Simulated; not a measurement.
**Se_O in Al2O3 (R-3c), charge −1**

One charge state (−1) of a substitutional impurity in Al2O3 (R-3c), run in a cell of 80 host atoms with 1 O taken out and 1 Se put in.

Main program and level: unnamed code; plane-wave PAW DFT, PBEsol; relaxation and single points of a defect supercell at fixed charge in a uniform background.

**1. Set-up**

The cell holds 80 atoms: 32 Al, 47 O and 1 Se. Cell: a = 10.278 Å, b = 10.278 Å, c = 10.278 Å, α = 55.3°, β = 55.3°, γ = 55.3°. It derives from Al2O3 (space group R-3c). Nearest the centre at fractional (0.625, 0.278, 0.472): Se49 at 0.00 Å, Al2 at 1.86 Å, Al41 at 1.86 Å, Al53 at 1.97 Å, Al54 at 1.97 Å, O16 at 2.53 Å, O80 at 2.53 Å, O58 at 2.62 Å. The cell carries charge −1.

Known beforehand: the electronic dielectric constant, (3.29, 3.29, 3.26), and the static one, (9.66, 9.66, 11.75), from a response run on this crystal (DFPT, PBEsol) at that run's own cell.

The cell's shortest repeat is 9.5 Å.

Spin is on, and the cell's moment is fixed at 1 μB.

**2. Relaxation, PBEsol**

Each atom starts 0.05 Å or so off its site in a random direction: a symmetric start keeps its symmetry, and would miss off-centre moves and Jahn–Teller distortions. Forces are taken at one point at (¼, ¼, ¼). The cell holds 1 electron more than the neutral one, with a uniform background that keeps it neutral on the whole. The electron count is odd, so at least one spin is unpaired; this run locks the moment at 1 μB.

The input, qm1_M1.relax/input.yaml:

```yaml
crystal:
  lattice:
    - [4.77330533, 2.75586912, 8.67524507]
    - [-4.77330533, 2.75586912, 8.67524507]
    - [0.0, -5.51173823, 8.67524507]
  atoms:
    - { symbol: Al, position: [0.3239766, 0.3239766, 0.3239766] }
    - { symbol: Al, position: [0.4260234, 0.4260234, 0.4260234] }
    - { symbol: Al, position: [0.0739766, 0.0739766, 0.0739766] }
    - { symbol: Al, position: [0.1760234, 0.1760234, 0.1760234] }
    - { symbol: O, position: [0.22208415, 0.02791585, 0.375] }
    - { symbol: O, position: [0.47208415, 0.125, 0.27791585] }
    - { symbol: O, position: [0.02791585, 0.375, 0.22208415] }
    - { symbol: O, position: [0.375, 0.22208415, 0.02791585] }
    - { symbol: O, position: [0.125, 0.27791585, 0.47208415] }
    - { symbol: O, position: [0.27791585, 0.47208415, 0.125] }
    - { symbol: Al, position: [0.3239766, 0.3239766, 0.8239766] }
    - { symbol: Al, position: [0.4260234, 0.4260234, 0.9260234] }
    - { symbol: Al, position: [0.0739766, 0.0739766, 0.5739766] }
    - { symbol: Al, position: [0.1760234, 0.1760234, 0.6760234] }
    - { symbol: O, position: [0.22208415, 0.02791585, 0.875] }
    - { symbol: O, position: [0.47208415, 0.125, 0.77791585] }
    - { symbol: O, position: [0.02791585, 0.375, 0.72208415] }
    - { symbol: O, position: [0.375, 0.22208415, 0.52791585] }
    - { symbol: O, position: [0.125, 0.27791585, 0.97208415] }
    - { symbol: O, position: [0.27791585, 0.47208415, 0.625] }
    - { symbol: Al, position: [0.3239766, 0.8239766, 0.3239766] }
    - { symbol: Al, position: [0.4260234, 0.9260234, 0.4260234] }
    - { symbol: Al, position: [0.0739766, 0.5739766, 0.0739766] }
    - { symbol: Al, position: [0.1760234, 0.6760234, 0.1760234] }
    - { symbol: O, position: [0.22208415, 0.52791585, 0.375] }
    - { symbol: O, position: [0.47208415, 0.625, 0.27791585] }
    - { symbol: O, position: [0.02791585, 0.875, 0.22208415] }
    - { symbol: O, position: [0.375, 0.72208415, 0.02791585] }
    - { symbol: O, position: [0.125, 0.77791585, 0.47208415] }
    - { symbol: O, position: [0.27791585, 0.97208415, 0.125] }
    - { symbol: Al, position: [0.3239766, 0.8239766, 0.8239766] }
    - { symbol: Al, position: [0.4260234, 0.9260234, 0.9260234] }
    - { symbol: Al, position: [0.0739766, 0.5739766, 0.5739766] }
    - { symbol: Al, position: [0.1760234, 0.6760234, 0.6760234] }
    - { symbol: O, position: [0.22208415, 0.52791585, 0.875] }
    - { symbol: O, position: [0.47208415, 0.625, 0.77791585] }
    - { symbol: O, position: [0.02791585, 0.875, 0.72208415] }
    - { symbol: O, position: [0.375, 0.72208415, 0.52791585] }
    - { symbol: O, position: [0.125, 0.77791585, 0.97208415] }
    - { symbol: O, position: [0.27791585, 0.97208415, 0.625] }
    - { symbol: Al, position: [0.8239766, 0.3239766, 0.3239766] }
    - { symbol: Al, position: [0.9260234, 0.4260234, 0.4260234] }
    - { symbol: Al, position: [0.5739766, 0.0739766, 0.0739766] }
    - { symbol: Al, position: [0.6760234, 0.1760234, 0.1760234] }
    - { symbol: O, position: [0.72208415, 0.02791585, 0.375] }
    - { symbol: O, position: [0.97208415, 0.125, 0.27791585] }
    - { symbol: O, position: [0.52791585, 0.375, 0.22208415] }
    - { symbol: O, position: [0.875, 0.22208415, 0.02791585] }
    - { symbol: Se, position: [0.625, 0.27791585, 0.47208415] }
    - { symbol: O, position: [0.77791585, 0.47208415, 0.125] }
    - { symbol: Al, position: [0.8239766, 0.3239766, 0.8239766] }
    - { symbol: Al, position: [0.9260234, 0.4260234, 0.9260234] }
    - { symbol: Al, position: [0.5739766, 0.0739766, 0.5739766] }
    - { symbol: Al, position: [0.6760234, 0.1760234, 0.6760234] }
    - { symbol: O, position: [0.72208415, 0.02791585, 0.875] }
    - { symbol: O, position: [0.97208415, 0.125, 0.77791585] }
    - { symbol: O, position: [0.52791585, 0.375, 0.72208415] }
    - { symbol: O, position: [0.875, 0.22208415, 0.52791585] }
    - { symbol: O, position: [0.625, 0.27791585, 0.97208415] }
    - { symbol: O, position: [0.77791585, 0.47208415, 0.625] }
    - { symbol: Al, position: [0.8239766, 0.8239766, 0.3239766] }
    - { symbol: Al, position: [0.9260234, 0.9260234, 0.4260234] }
    - { symbol: Al, position: [0.5739766, 0.5739766, 0.0739766] }
    - { symbol: Al, position: [0.6760234, 0.6760234, 0.1760234] }
    - { symbol: O, position: [0.72208415, 0.52791585, 0.375] }
    - { symbol: O, position: [0.97208415, 0.625, 0.27791585] }
    - { symbol: O, position: [0.52791585, 0.875, 0.22208415] }
    - { symbol: O, position: [0.875, 0.72208415, 0.02791585] }
    - { symbol: O, position: [0.625, 0.77791585, 0.47208415] }
    - { symbol: O, position: [0.77791585, 0.97208415, 0.125] }
    - { symbol: Al, position: [0.8239766, 0.8239766, 0.8239766] }
    - { symbol: Al, position: [0.9260234, 0.9260234, 0.9260234] }
    - { symbol: Al, position: [0.5739766, 0.5739766, 0.5739766] }
    - { symbol: Al, position: [0.6760234, 0.6760234, 0.6760234] }
    - { symbol: O, position: [0.72208415, 0.52791585, 0.875] }
    - { symbol: O, position: [0.97208415, 0.625, 0.77791585] }
    - { symbol: O, position: [0.52791585, 0.875, 0.72208415] }
    - { symbol: O, position: [0.875, 0.72208415, 0.52791585] }
    - { symbol: O, position: [0.625, 0.77791585, 0.97208415] }
    - { symbol: O, position: [0.77791585, 0.97208415, 0.625] }
  host:
    repeats: [2, 2, 2]
    atoms:
      - { symbol: Al, position: [0.6479532, 0.6479532, 0.6479532] }
      - { symbol: Al, position: [0.8520468, 0.8520468, 0.8520468] }
      # ... 8 more atoms of the perfect host
total_charge: -1
basis:
  ecutwfc: 420
  xc_grid: 2
hamiltonian:
  xc: pbesol
  pseudopotentials: { kind: paw, paw: { folder: soft_1 }, xc_functional: pbe }
kpoints:
  mp_grid: { grid: [1, 1, 1], shift: [0.25, 0.25, 0.25] }
magnetization:
  spin_polarized: true
  initial_magnetization: 1
  spin_locking: { lock_magnetization: hard }
scf:
  occupations: { method: fixed }
  max_iter: 60
output:
  forces: true
  charged_corrections:
    epsilon: [3.29, 3.29, 3.26]
    static_epsilon: [9.66, 9.66, 11.75]
    defect_position: [0.625, 0.277916, 0.472084]
relax:
  f_tol: 0.02
  max_steps: 80
  random_displacement: { amplitude: 0.05, seed: 6896 }
checkpoint:
  write: "../qm1_M1.relax.run"
  compress: false
  write_wavefunctions: true
  write_every: 100000
```

Run with:

```sh
$ dft run input.yaml --threads 4 --pin off --max-ram 7536MiB --backend cpu --events-out ev --progress --plain --runs-dir out
```

Numbers of over 12 decimals in the logs are rounded to 6 here.

The log of the run:

```text
[... repeated set-up lines and file paths are left out, and long positions are rounded to six places ...]
Engine: dft, aarch64-unknown-linux-gnu
Pseudopotentials: kind: paw
Pseudopotential: Al, paw, valence charge 3, recommended cutoff 420 eV (normal), soft_1/Al.paw
Pseudopotential: O, paw, valence charge 6, recommended cutoff 420 eV (normal), soft_1/O.paw
Pseudopotential: Se, paw, valence charge 16, recommended cutoff 420 eV (normal), soft_1/Se.paw
Functional definition: PBEsol
  exchange = pbesol_x
  correlation = pbesol_c
Crystal: 80 atoms, lattice volume = 684.717 Å³
Basis set: ecut = 420 eV, 13355 PW (Γ), exchange–correlation on 144×144×144 points (8 copies of the dense FFT grid, shifted against one another)
Bands: 278, of which v1, the nominal top of the filled ones, is band 198 counted from 1 (197 counted from 0)
Symmetry: 1 space group operations
k-points: 1
Non-local potential: Al, projectors of the file, l = 0: 2, l = 1: 2, l = 2: 1
Non-local potential: O, projectors of the file, l = 0: 2, l = 1: 2, l = 2: 1
Non-local potential: Se, projectors of the file, l = 0: 2, l = 1: 2, l = 2: 3, l = 3: 1
PAW form: soft (Blöchl's): semilocal exchange-correlation on the pseudo side does not see the compensation charge
PAW frozen core: Al, regenerated for the run's functional, and the local potential with it (the file was generated under x = pbe(κ = 0.804, μ = 0.219515), c = pbe(β = 0.066725))
PAW frozen core: O, regenerated for the run's functional, and the local potential with it (the file was generated under x = pbe(κ = 0.804, μ = 0.219515), c = pbe(β = 0.066725))
PAW frozen core: Se, regenerated for the run's functional, and the local potential with it (the file was generated under x = pbe(κ = 0.804, μ = 0.219515), c = pbe(β = 0.066725))
PAW one-centre angular grid: Al, 110 points (default); XC on 64 Gauss nodes
PAW one-centre angular grid: O, 110 points (default); XC on 64 Gauss nodes
PAW one-centre angular grid: Se, 590 points (default); XC on 64 Gauss nodes
Initial density: superposition of atomic densities (chi_scale 0.1, normalization cell, long waves kept (reshape's long-wave potential 0.43 eV rms))
Starting moments: Σ|m| = 1 μB on 80 of 80 sites
Initial wavefunctions: pseudopotential atomic-orbital guess
Functional: x = pbesol(κ = 0.804, μ = 0.123457), c = pbesol(β = 0.046)
SCF iter   1: F=—  HF=-48690.380588 eV  |F-HF|=—  |Δ(HF+E_count)|=         —  Δρ=5.53e-2 (↑5.47e-2 ↓5.53e-2)  dr2=8.36e1  dr2_m=2.96e-3  M=1.000 μB ∫|m|=1.001 μB  β_m=0.30  ethr=3.10e-3  ⟨swp⟩=5.0  Hψ=1718  notcnv=0  defer=152
preconditioner: auto → Resta (q_TF=auto, 2.489 Å⁻¹)  ε∞=3.4  [insulator: Δε(μ)=0.185 eV  Ē_g=18.143 eV  n_scr=174 (ndim 8)  ℏωp=27.8 eV  f_vac=0.000  ε∞_Penn≈3.4]
spin=Collinear: Resta preconditioning applied to the charge; magnetization (m = ρ↑ − ρ↓) channel mixes plain (no charge-response kernel on spin).
SCF iter   2: F=—  HF=-48672.830439 eV  |F-HF|=—  |Δ(HF+E_count)|=    1.76e1  Δρ=2.84e-2 (↑2.78e-2 ↓2.84e-2)  dr2=2.39e1  dr2_m=1.58e-3  M=1.000 μB ∫|m|=1.003 μB  β_m=0.45  ethr=3.10e-3  ⟨swp⟩=3.0  Hψ=934  notcnv=0  defer=154
SCF iter   3: F=—  HF=-48665.979854 eV  |F-HF|=—  |Δ(HF+E_count)|=    6.85e0  Δρ=1.15e-2 (↑1.12e-2 ↓1.15e-2)  dr2=2.29e0  dr2_m=4.35e-4  M=1.000 μB ∫|m|=1.011 μB  β_m=0.66  ethr=3.10e-3  ⟨swp⟩=3.5  Hψ=815  notcnv=0  defer=154
SCF iter   4: F=—  HF=-48665.436979 eV  |F-HF|=—  |Δ(HF+E_count)|=   5.43e-1  Δρ=1.70e-3 (↑1.70e-3 ↓1.66e-3)  dr2=3.86e-2  dr2_m=1.95e-5  M=1.000 μB ∫|m|=1.022 μB  β_m=0.79  ethr=5.80e-4  ⟨swp⟩=3.5  Hψ=983  notcnv=0  defer=157
SCF iter   5: F=—  HF=-48665.442904 eV  |F-HF|=—  |Δ(HF+E_count)|=   5.93e-3  Δρ=6.54e-4 (↑6.54e-4 ↓6.53e-4)  dr2=8.54e-3  dr2_m=1.68e-6  M=1.000 μB ∫|m|=1.022 μB  β_m=0.70  ethr=9.77e-6  ⟨swp⟩=3.5  Hψ=811  notcnv=0  defer=157
SCF iter   6: F=—  HF=-48665.441432 eV  |F-HF|=—  |Δ(HF+E_count)|=   1.47e-3  Δρ=1.70e-4 (↑1.62e-4 ↓1.70e-4)  dr2=5.04e-4  dr2_m=5.15e-7  M=1.000 μB ∫|m|=1.022 μB  β_m=0.75  ethr=2.16e-6  ⟨swp⟩=2.0  Hψ=955  notcnv=0  defer=157
SCF iter   7: F=—  HF=-48665.441555 eV  |F-HF|=—  |Δ(HF+E_count)|=   1.23e-4  Δρ=4.43e-5 (↑4.43e-5 ↓4.33e-5)  dr2=4.92e-5  dr2_m=6.24e-8  M=1.000 μB ∫|m|=1.022 μB  β_m=0.81  ethr=1.28e-7  ⟨swp⟩=2.5  Hψ=782  notcnv=0  defer=157
SCF iter   8: F=-48665.441572 eV  HF=-48665.441578 eV  |F-HF|=6.05e-6  |Δ(HF+E_count)|=   2.26e-5  Δρ=2.02e-5 (↑2.00e-5 ↓2.02e-5)  dr2=9.45e-6  dr2_m=6.09e-9  M=1.000 μB ∫|m|=1.022 μB  ethr=2.53e-9  ⟨swp⟩=4.0  Hψ=1472  notcnv=0
SCF 1 converged in 8 iterations: F = -48665.441572 eV  dr2 = 9.45e-6
  greatest PAW one-centre occupation: 1.000 electrons in one spin orbital (limit 2), on the Se atom at site 48 (counted from 0), in its partial waves of l = 2
relax step   1: F+E_penalty+E_count = -48665.44157171 eV  Δ(F+E_penalty+E_count) = +0.000e0 eV  max|allowed force component| = 1.330e1 eV/Å  Δτ_max = 0.0000 Å  (8 SCF iters, dr2 threshold 1.00e-5 eV, accepted)
[... the SCF cycles and remarks between the steps are left out from here to the last step ...]
relax step   2: F+E_penalty+E_count = -48671.35341344 eV  Δ(F+E_penalty+E_count) = -5.912e0 eV  max|allowed force component| = 4.376e0 eV/Å  Δτ_max = 0.1948 Å  (5 SCF iters, dr2 threshold 1.00e-4 eV, accepted)
relax step   3: F+E_penalty+E_count = -48673.47553841 eV  Δ(F+E_penalty+E_count) = -2.122e0 eV  max|allowed force component| = 4.336e-1 eV/Å  Δτ_max = 0.2000 Å  (6 SCF iters, dr2 threshold 1.00e-4 eV, accepted)
relax step   4: F+E_penalty+E_count = -48673.53114562 eV  Δ(F+E_penalty+E_count) = -5.561e-2 eV  max|allowed force component| = 2.047e-1 eV/Å  Δτ_max = 0.0308 Å  (5 SCF iters, dr2 threshold 1.17e-5 eV, accepted)
relax step   5: F+E_penalty+E_count = -48673.53490278 eV  Δ(F+E_penalty+E_count) = -3.757e-3 eV  max|allowed force component| = 7.279e-3 eV/Å  Δτ_max = 0.0076 Å  (5 SCF iters, dr2 threshold 2.62e-6 eV, accepted)
iter 1 solved again at ethr=4.00e-11 eV; its pass at ethr=3.10e-3 eV (dr2=1.58e-7 eV) is discarded
SCF iter   1: F=—  HF=-48673.534903 eV  |F-HF|=—  |Δ(HF+E_count)|=         —  Δρ=2.75e-6 (↑2.75e-6 ↓2.74e-6)  dr2=1.58e-7  dr2_m=1.42e-10  M=1.000 μB ∫|m|=1.021 μB  β_m=0.30  ethr=4.00e-11  ⟨swp⟩=1.0  Hψ=1262  notcnv=0  defer=150
SCF iter   2: F=-48673.534903 eV  HF=-48673.534903 eV  |F-HF|=1.30e-8  |Δ(HF+E_count)|=   2.14e-8  Δρ=1.44e-6 (↑1.43e-6 ↓1.44e-6)  dr2=4.87e-8  dr2_m=8.67e-11  M=1.000 μB ∫|m|=1.021 μB  ethr=2.53e-11  ⟨swp⟩=1.0  Hψ=1315  notcnv=0
SCF 6 converged in 2 iterations: F = -48673.534903 eV  dr2 = 4.87e-8
relax step   6: F+E_penalty+E_count = -48673.53490283 eV  Δ(F+E_penalty+E_count) = -5.621e-8 eV  max|allowed force component| = 7.289e-3 eV/Å  Δτ_max = 0.0000 Å  (2 SCF iters, accepted)
NSCF: frozen V_eff on 1 k-points
the band table was solved once a step of the walk had ended and its energy, with any forces and stress, was formed, with the checks that follow a solve (2860 applications of the Hamiltonian). They found nothing against the state; [...]
SCF converged after 2 iterations
Magnetization: 1.0000 μB (198.0000 up, 197.0000 down)
Absolute magnetization: 1.0213 μB (∫|ρ↑−ρ↓|, with the PAW one-centre terms)
Spin contamination: 0.0001 ħ² per cell (⟨S²⟩ above its minimum at these occupations)
Per-site moments (μB) at R_I (Å): [(0.00446945, 0.756577), (0.00225583, 0.731424), (0.00396452, 0.764922), [... 77 left out ...]
Free energy (F): -48673.534903 eV
Harris-Foulkes:  -48673.534903 eV  (|F-HF|=1.30e-8)
Internal energy: -48673.534903 eV  (E = F + TS)
E sigma→0 (E₀):  -48673.534903 eV
Fermi energy:    14.165274 (↑ 14.165274, ↓ 9.447589) eV
--- Per-component energies (eV) ---
  E_band       = 225.579171
  E_kinetic    = 9090.465678
  E_local      = -17943.733881  (includes V_loc(G=0)·N_el)
  E_nonlocal   = 2429.815707
  E_hartree    = 7233.907623
  E_xc         = -4718.736166
  E_vxc        = -5445.841780  (∫ρ·V_xc dr)
  E_paw        = -24111.100269  (= ΣΔE_a)
  E_vpaw       = -2372.978494  (= ΣTr[D̂ρ^β])
  E_aug_tail   = 0.036827  (compensation charges beyond the density's cutoff)
  E_ewald      = -20657.469855
  E_core_change = 3.279434  (= ΣΔE_core)
  E_smearing   = -0.000000  (= −TS)
  E_closure    = -0.000000  (closes the sum)
  E_deformation_potential = -18.884523  (in the stress; not in F)
  Σ components = -48673.534903   (vs F -48673.534903, Δ=0.00e0)
--- Forces (eV/Å), atoms counted from 1 ---
  atom   1  Al     0.00001645     0.00308893     0.00106676
  atom   2  Al    -0.00017091     0.00078150     0.00204032
  [... 13 atoms left out ...]
  atom  16  O      0.00457802     0.00120294     0.00516733
  [... 1 atom left out ...]
  atom  18  O     -0.00369611     0.00384526     0.00223935
  [... 22 atoms left out ...]
  atom  41  Al    -0.00032349     0.00109236    -0.00058878
  [... 3 atoms left out ...]
  atom  45  O     -0.00080310    -0.00190634     0.00179161
  [... 3 atoms left out ...]
  atom  49  Se     0.00139982    -0.00610278    -0.00020458
  [... 3 atoms left out ...]
  atom  53  Al     0.00056462     0.00144512     0.00188961
  atom  54  Al    -0.00249701     0.00023210    -0.00345488
  [... 3 atoms left out ...]
  atom  58  O     -0.00068464     0.00470305    -0.00244826
  [... 21 atoms left out ...]
  atom  80  O     -0.00225962    -0.00329557    -0.00374421
  max |Σ_I F_I| component: 1.72e-5 eV/Å
--- Charged-cell corrections in eV (Makov–Payne, q = -1.000 e, ε = [9.660, 9.660, 11.750]) ---
  F (periodic)     = -48673.534903  (uncorrected; the corrections below are reported, never added to it)
  E_corr1          = +0.228800  (monopole, q²α_M/2ε̄L, of the cell on which ε is isotropic)
  F Makov-Payne    = -48673.306103  (F + E_corr1; no measured alignment; for a localised charge, not one spread in a band: unchecked)
  no potential alignment in this run, which stands beside a crystal: run the host's input off dft write-host-input, and read the two finished runs by dft place-levels (neither reads a slab, a wire or a sheet, whose cell leaves a vacuum)
--- Band table (eV) ---
  k-point 0 ↑: bands = ["-35.9042", "-35.8981", "-35.8502", "-35.8351", [... 270 left out ...] "20.7305", "20.8037", "20.8653", "20.8892"]
  k-point 0 ↓: bands = ["-35.9022", "-35.8961", "-35.8482", "-35.8334", [... 270 left out ...] "20.7694", "20.8463", "20.9052", "20.9279"]
--- Relaxed structure (6 steps of the walk, 6 accepted, 0 SCFs on fresh bases) ---
  F+E_penalty+E_count = -48673.53490283 eV   max|allowed force component| = 7.289e-3 eV/Å
  atoms:
    - { symbol: Al, position: [0.322441, 0.319896, 0.322652] }
    - { symbol: Al, position: [0.387363, 0.457777, 0.417174] }
    [... 13 atoms left out ...]
    - { symbol: O, position: [0.469355, 0.118809, 0.784944] }
    [... 1 atom left out ...]
    - { symbol: O, position: [0.365348, 0.222199, 0.528129] }
    [... 22 atoms left out ...]
    - { symbol: Al, position: [0.863741, 0.332628, 0.292012] }
    [... 3 atoms left out ...]
    - { symbol: O, position: [0.720577, 0.021178, 0.377658] }
    [... 3 atoms left out ...]
    - { symbol: Se, position: [0.625558, 0.294191, 0.455610] }
    [... 3 atoms left out ...]
    - { symbol: Al, position: [0.562683, 0.062228, 0.582328] }
    - { symbol: Al, position: [0.688435, 0.167490, 0.687572] }
    [... 3 atoms left out ...]
    - { symbol: O, position: [0.885756, 0.221681, 0.527598] }
    [... 21 atoms left out ...]
    - { symbol: O, position: [0.781723, 0.964858, 0.630998] }
```

The job ended after 99 s (4 threads of Arm Neoverse V1, shared host; peak memory 2.4 GiB; 6.4 min of CPU time).

Relaxation path:

```csv
step,energy less that of the first step (eV),largest force component (eV/Å)
1,0.0000,13.3038
2,-5.9118,4.3755
3,-8.0340,0.4336
4,-8.0896,0.2047
5,-8.0933,0.0073
6,-8.0933,0.0073
```

The atoms that moved most (Å, from the sites as typed, ahead of the random displacement, the mean shift of all atoms taken out):

```csv
atom,dx,dy,dz,length
Al41,0.145,0.308,0.140,0.368
Al2,-0.339,0.028,-0.140,0.368
Al54,0.097,-0.055,0.131,0.172
Al53,-0.001,-0.111,-0.131,0.172
Se49,-0.078,0.135,0.000,0.156
O7,0.106,0.083,0.071,0.152
O25,-0.125,-0.050,-0.071,0.152
O65,0.026,0.094,0.085,0.129
```

The largest force component ends at 0.0073 eV/Å, within the tolerance of 0.02 eV/Å. The energy fell by 8.09 eV, counted from the randomly displaced start.

Neighbours of Se49 at the end:

```csv
atom,distance (Å)
Al41,2.154
Al2,2.154
Al53,2.250
Al54,2.250
O80,2.731
O16,2.731
O47,2.752
O65,2.752
O58,2.759
O18,2.759
```

(Part 1 of 2 ends here.)

[Logs are printed without paths, hosts, clocks, repeated set-up lines and the standing remarks that a program may print on its own settings, such as how far it seeks lower states.]

[Hosts, paths, dates, database ids (printed as entryN), source tags and the programs' standing remarks are cut or masked in the printed files.]

[A defect's name tells the site on which it was built; relaxed atoms can leave that site.]

[For some hosts the program warned that the k-mesh of the response run may be too coarse for force constants and the static dielectric constant; such warnings are not shown here.]
